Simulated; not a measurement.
# CdS (F-43m): Cd_i (4-fold void), q = 0, part 2 of 2

How does the lattice of CdS (F-43m) respond to Cd_i (4-fold void) at charge 0, and which states lie at the filling edge? The model is a cell of 54 host atoms with 1 Cd put in.

Plane-wave PAW DFT, r2SCAN; relaxation and single points of a defect supercell.

So far: Starting point; Relaxation, r2SCAN.

**3. Levels and charges at this geometry**

Level of this step: plane-wave PAW DFT, r2SCAN; single point of a neutral defect supercell on the structure relaxed with r2SCAN; PAW set soft_1.

The relaxed structure is kept and the sampling changed to a 2×2×2 shifted mesh. This run also reports how far each state near the gap is spread.

The sampling is now a 2×2×2 shifted mesh.

q0.point/input.yaml reads:

```yaml
crystal:
  checkpoint: "../q0.relax.run"
  host: checkpoint
basis:
  ecutwfc: 500
  xc_grid: 2
hamiltonian:
  xc: r2scan
  pseudopotentials: { kind: paw, paw: { folder: soft_1 } }
kpoints:
  mp_grid: { grid: [2, 2, 2], shift: [0.5, 0.5, 0.5] }
scf:
  occupations: { method: fermi_dirac, width: 0.01 }
  max_iter: 80
output:
  forces: true
  eigenvalues: true
  charged_corrections:
    epsilon: 6.49
    static_epsilon: 10.34
    defect_position: [0.083333, 0.75, 0.75]
  eigenstates: { localisation: true }
  populations: true
  band_densities: [{ bands: [v1, v1] }, { bands: [c1, c1] }]
  write_density: true
  write_potential: true
  volumetric_format: npy
checkpoint:
  read: "../q0.relax.run"
  write: "../q0.point.run"
  compress: false
  write_wavefunctions: false
  write_every: 100000
```

Command:

```bash
$ dft run input.yaml --threads 6 --pin off --max-ram 37683MiB --backend cuda --events-out ev --progress --plain --runs-dir out
```

Numbers of over 12 decimals in the logs are rounded to 6 here.

Output:

```text
[...]
crystal.checkpoint: the structure is that of <dir>, a `relax` run, at its step 6: its result, under r2scan at a charge of 0 e; 55 atoms read, 0 with a starting moment; crystal.structure_sha256 for this input is
[...]
GPU FFT provider: cuFFT
GPU libraries: cuBLAS 13.8.2, cuFFT 12.4.0, cuSOLVER 12.3.4
Crystal: 55 atoms, lattice volume = 1371.338 Å³
Basis set: ecut = 500 eV, 34717 PW (Γ), exchange–correlation on 192×192×192 points (8 copies of the dense FFT grid, shifted against one another)
Bands: 434, of which v1, the nominal top of the filled ones, is band 361 counted from 1 (360 counted from 0)
Symmetry: 1 space group operations
[...]
k-points: 4 of 8 (time reversal used)
[...]
Stability of the state it starts from, as read at its close in the unpolarized treatment: not read negative (Ritz values of 1 − χ₀K, real part plus size of imaginary part, from 0.93 to 1.1, by its mixing steps under no symmetry)
[...]
GPU buffer pool allocated for 884736 grid points (all kernels)
[...]
SCF iter   8: F=-256008.339256 eV  HF=-256008.339256 eV  |F-HF|=2.17e-8  |Δ(HF+E_count)|=   3.05e-8  Δρ=1.68e-6  dr2=3.53e-8  dr2_τ=1.78e-9  ethr=1.39e-11  ⟨swp⟩=21.2  Hψ=21010  notcnv=0
SCF 1 converged in 8 iterations: F = -256008.339256 eV  dr2 = 3.53e-8
[...]
SCF converged after 8 iterations
Free energy (F): -256008.339256 eV
[...]
Internal energy: -256008.339256 eV  (E = F + TS)
E sigma→0 (E₀):  -256008.339256 eV
Fermi energy:    9.012716 eV
[...]
--- Forces (eV/Å), atoms counted from 1 ---
  atom   1  Cd    -0.02211814    -0.03404750    -0.04174726
  atom   2  S     -0.00368189    -0.03819646    -0.02915357
  [... 2 atoms left out ...]
  atom   5  Cd    -0.07610964     0.12108695    -0.07319844
  [... 4 atoms left out ...]
  atom  10  S     -0.37742569    -0.04056675    -0.03664145
  [... 1 atom left out ...]
  atom  12  S      0.01398299     0.34297529     0.00896094
  atom  13  Cd    -0.07685397    -0.07044877     0.11309178
  [... 2 atoms left out ...]
  atom  16  S      0.01236300     0.00468055     0.35023805
  atom  17  Cd     0.09184808     0.10409659     0.09635869
  [... 17 atoms left out ...]
  atom  35  Cd     0.10986589    -0.07055458    -0.07429250
  [... 12 atoms left out ...]
  atom  48  S     -0.03155840    -0.03907597    -0.38092349
  [... 5 atoms left out ...]
  atom  54  S      0.35434316     0.00673585     0.00903173
  atom  55  Cd    -0.01164576    -0.01746997    -0.01590061
  max |Σ_I F_I| component: 4.62e-3 eV/Å
--- Band table (eV) ---
[...]
[... further k-points left out ...]
--- Löwdin populations: 55 sites ---
  site symbol       q [e]
     0     Cd     18.7246
     1      S      7.1106
  [... 2 atoms left out ...]
     4     Cd     18.7568
  [... 4 atoms left out ...]
     9      S      7.1235
  [... 1 atom left out ...]
    11      S      7.1284
    12     Cd     18.7567
  [... 2 atoms left out ...]
    15      S      7.1277
    16     Cd     18.7620
  [... 17 atoms left out ...]
    34     Cd     18.7564
  [... 12 atoms left out ...]
    47      S      7.1230
  [... 5 atoms left out ...]
    53      S      7.1272
    54     Cd     19.2392
  spilling = 0.007216 (of n_electrons = 722.000000)
--- Band densities, each state counted as filled ---
  window                                       electrons  max residual (eV)  cut levels
  bands: [v1, v1]                               2.000000             3.2e-9           0
  bands: [c1, c1]                               2.000000             3.4e-4           0
```

The job ended after 12 s (1 × NVIDIA H100 80GB HBM3 with 6 threads of AMD EPYC 7R13 (Zen 3), shared host; peak memory 3 GiB).

Under r2SCAN at a 2×2×2 shifted mesh the largest force component on this structure is 0.39 eV/Å, so it isn't at rest in these settings.

States next to the filling edge at the first k-point, on the run's own zero (eigenstates.tsv). The participation number counts the atoms that a state is spread over, of 55; bands count from 0.

| spin | band | energy (eV) | occupation | participation | largest share on | share |
| --- | --- | --- | --- | --- | --- | --- |
| both | 355 | 6.052 | 2.00 | 37.1 | S20 | 0.05 |
| both | 356 | 6.204 | 2.00 | 37.9 | S32 | 0.04 |
| both | 357 | 6.208 | 2.00 | 37.8 | S2 | 0.04 |
| both | 358 | 6.530 | 2.00 | 36.7 | S18 | 0.04 |
| both | 359 | 6.532 | 2.00 | 36.6 | S18 | 0.04 |
| both | 360 | 8.264 | 2.00 | 31.1 | Cd55 | 0.12 |
| both | 361 | 9.230 | 0.00 | 19.3 | Cd55 | 0.19 |
| both | 362 | 9.731 | 0.00 | 38.1 | Cd55 | 0.06 |
| both | 363 | 9.957 | 0.00 | 46.6 | Cd1 | 0.04 |
| both | 364 | 10.024 | 0.00 | 30.9 | Cd13 | 0.07 |
| both | 365 | 10.024 | 0.00 | 30.7 | Cd5 | 0.09 |

Under r2SCAN at the first k-point of a 2×2×2 shifted mesh, the highest filled state is spread over 31 of 55 atoms, and the lowest empty one, 0.97 eV above it, is spread over 19 of 55 atoms.

Valence electrons by atom (Löwdin), nearest atoms first, with the excess over far atoms of the same element, which can also hold differences between inequivalent host sites (the log counts sites from 0):

| atom | distance from the centre (Å) | electrons | excess |
| --- | --- | --- | --- |
| Cd55 | 0.06 | 19.239 | 0.530 |
| Cd17 | 2.75 | 18.762 | 0.053 |
| Cd13 | 2.82 | 18.757 | 0.048 |
| Cd5 | 2.82 | 18.757 | 0.048 |
| Cd35 | 2.83 | 18.756 | 0.047 |
| S12 | 2.92 | 7.128 | 0.020 |
| S54 | 2.93 | 7.127 | 0.019 |
| S16 | 2.93 | 7.128 | 0.020 |

Smooth density of the highest filled band in the ac plane at fractional y = 0.750, through the centre, with atoms of Cd within 0.45 Å of it.

Ten steps, logarithmic in the rise over the least value, from '0' (0.00 Å⁻³) to '9' (0.10 Å⁻³), each cell a mean:
```
11100001110000000000000011000001111
33210000011100000000000111000001233
66542000001111000000000111000001345
77775310000011100000000111000001357
76667642000001100000000011100001357
76996775310001110000000001110001357
77786676421111111000000011111111246
67877777531111111000000011111111224
35667766531111110000000000000111111
12344444321111110000000000000001111
11111111111111110000000000000000011
11100000000011110000000000000000001
11100000000001110000000000000000000
11111000000001111000000000000000000
11111111111111110000000000000000000
11100011111111100000000000000000000
00000000100000000000000000000000000
00000000000000000000000000000000000
00000000000000000000000000000000000
01000000000000000000000000000000000
11100000000000000000000000000000000
11111000000000000000000001111111111
11111111000000000000000111111111111
11100011100000000000000111000011111
```
Columns run along a (12.5 Å), rows up along c (12.5 Å). Atoms in or near the plane, at fractional coordinates: Cd at (0.09, 0.75).

Smooth density of the lowest empty band in the ac plane at fractional y = 0.750, through the centre, with atoms of Cd within 0.45 Å of it.

Ten steps, logarithmic in the rise over the least value, from '0' (0.02 × 1e-2 Å⁻³) to '9' (4.19 × 1e-2 Å⁻³), each cell a mean:
```
22111111211233222233332222111122222
33210001111222221122332222110011233
66542000111222211111222222110001245
77775410001112211111112222110001357
76667642000111111111112222110001357
76996765311111122222222222111101257
77787676422111122233333332211111135
57777776532222222233333332221111113
24567766432222211123332233211112111
12234443322222211112233333210011111
11110110112222221000123333210000112
11110000001222221100112333221000011
11111000001122322211112233221100011
22211111111122333332222233322222222
32222222222222233333333333333333333
33322222222233223344433433322333333
23322222222223222234433343322223332
33322112233333322223344333321112333
33322111123333321111234443321001123
33322111112333322111123343321000112
22222111112233332211122333332111111
22222111222233333322222233332222212
22111122223333333333333322222222222
22111112222333323333332332222222222
```
Columns run along a (12.5 Å), rows up along c (12.5 Å). Atoms in or near the plane, at fractional coordinates: Cd at (0.09, 0.75).

Valence density in the ac plane at fractional y = 0.750, through the centre, with atoms of Cd within 0.45 Å of it. It is the smooth field of the valence electrons, not physical close to the nuclei.

Ten steps, logarithmic in the rise over the least value, from '0' (0 e/Å³) to '9' (20 e/Å³), each cell a mean:
```
21000000124421000000234321000000122
11000000012321000000012321000000011
11100000000111000000001110000000001
23321000000000000000000000000000001
46764100000000000000000000000000001
37998410000000000000000000000000001
14798631100000000001111000000000111
11355421112110000001233210000001222
21111111112321000000234421000001233
21000000001222100000012321000000123
11000000000111100000000111000000001
00000000000000000000000000000000000
00000000000000000000000000000000000
00000000000000000000000000000000000
00000000111000000000111000000001111
21000000123210000001233210000001233
42100000124431000000234421000001244
32100000012321000000123321000000123
11100000000111000000001111000000001
00000000000000000000000000000000000
00000000000000000000000000000000000
00000000000000000000000000000000000
00000000111000000000111000000001111
10000000123210000001233210000001232
```
Columns run along a (12.5 Å), rows up along c (12.5 Å). Atoms in or near the plane, at fractional coordinates: Cd at (0.09, 0.75).

From the caveats of place-levels on the r2SCAN run of this state at a 2×2×2 shifted mesh, each cut to its opening words:

- charge 0: a band-filling correction moves a carrier to the host's band edge, which changes its energy by -0.309 eV
- charge 0: its alignment with the host at atomic sites is doubtful: the mean over the far sites moves by -0.0869 eV from their farther parts to their nearer, more than [...]

**4. What came out**

```json
{"charge": "0", "total moment": "none, the run has no spin polarisation", "energy gained in the first finished relaxation of this state as set up": "1.55 eV, from the start as set up", "largest displacement from the places given at the start": "0.29 Å", "neighbours of Cd55": "Cd 2.80, Cd 2.80, Cd 2.80, Cd 2.81, S 2.88, S 2.89, S 2.90 Å", "highest filled state at the first k-point": "spread over 31 of 55 atoms", "lowest empty state at the first k-point": "0.97 eV above it, spread over 19 of 55 atoms"}
```

In words: At charge 0 the cell relaxes by 1.55 eV from its start (a figure that depends in part on that start) in its first finished relaxation; after the last one (r2SCAN) atoms stand up to 0.29 Å from the places given at the start; at the first k-point the highest filled state is spread over 31 of 55 atoms and the lowest empty one lies 0.97 eV above it. place-levels (r2SCAN) holds charge 0 at 0 μB (lowest) and 2 μB (0.66 eV over the lowest), and puts (+1/0) at 1.54 eV (with band filling) and (0/−1) at 1.56 eV (with band filling) above the valence top, with a gap of 1.54 eV. The energy fell by 1.550 eV from the randomly displaced start; against the sites as typed, Cd35 ends farthest off, by 0.29 Å, once the mean shift is taken out. Under r2SCAN at a 2×2×2 shifted mesh, the place-levels run that reads this state adds a band-filling term of -0.31 eV, which it does where it finds carriers beyond a band edge of the host. Limits: r2SCAN makes the gap too small and tends to spread out bound carriers; spin–orbit coupling, which can matter with heavy atoms, is left out; force components of up to 0.39 eV/Å remain in a run at the final settings.

[Logs are printed without paths, hosts, clocks, repeated set-up lines and the standing remarks that a program may print on its own settings, such as how far it seeks lower states.]

[Hosts, paths, dates, database ids (printed as entryN), source tags and the programs' standing remarks are cut or masked in the printed files.]

[A defect's name tells the site on which it was built; relaxed atoms can leave that site.]

[For some hosts the program warned that the k-mesh of the response run may be too coarse for force constants and the static dielectric constant; such warnings are not shown here.]
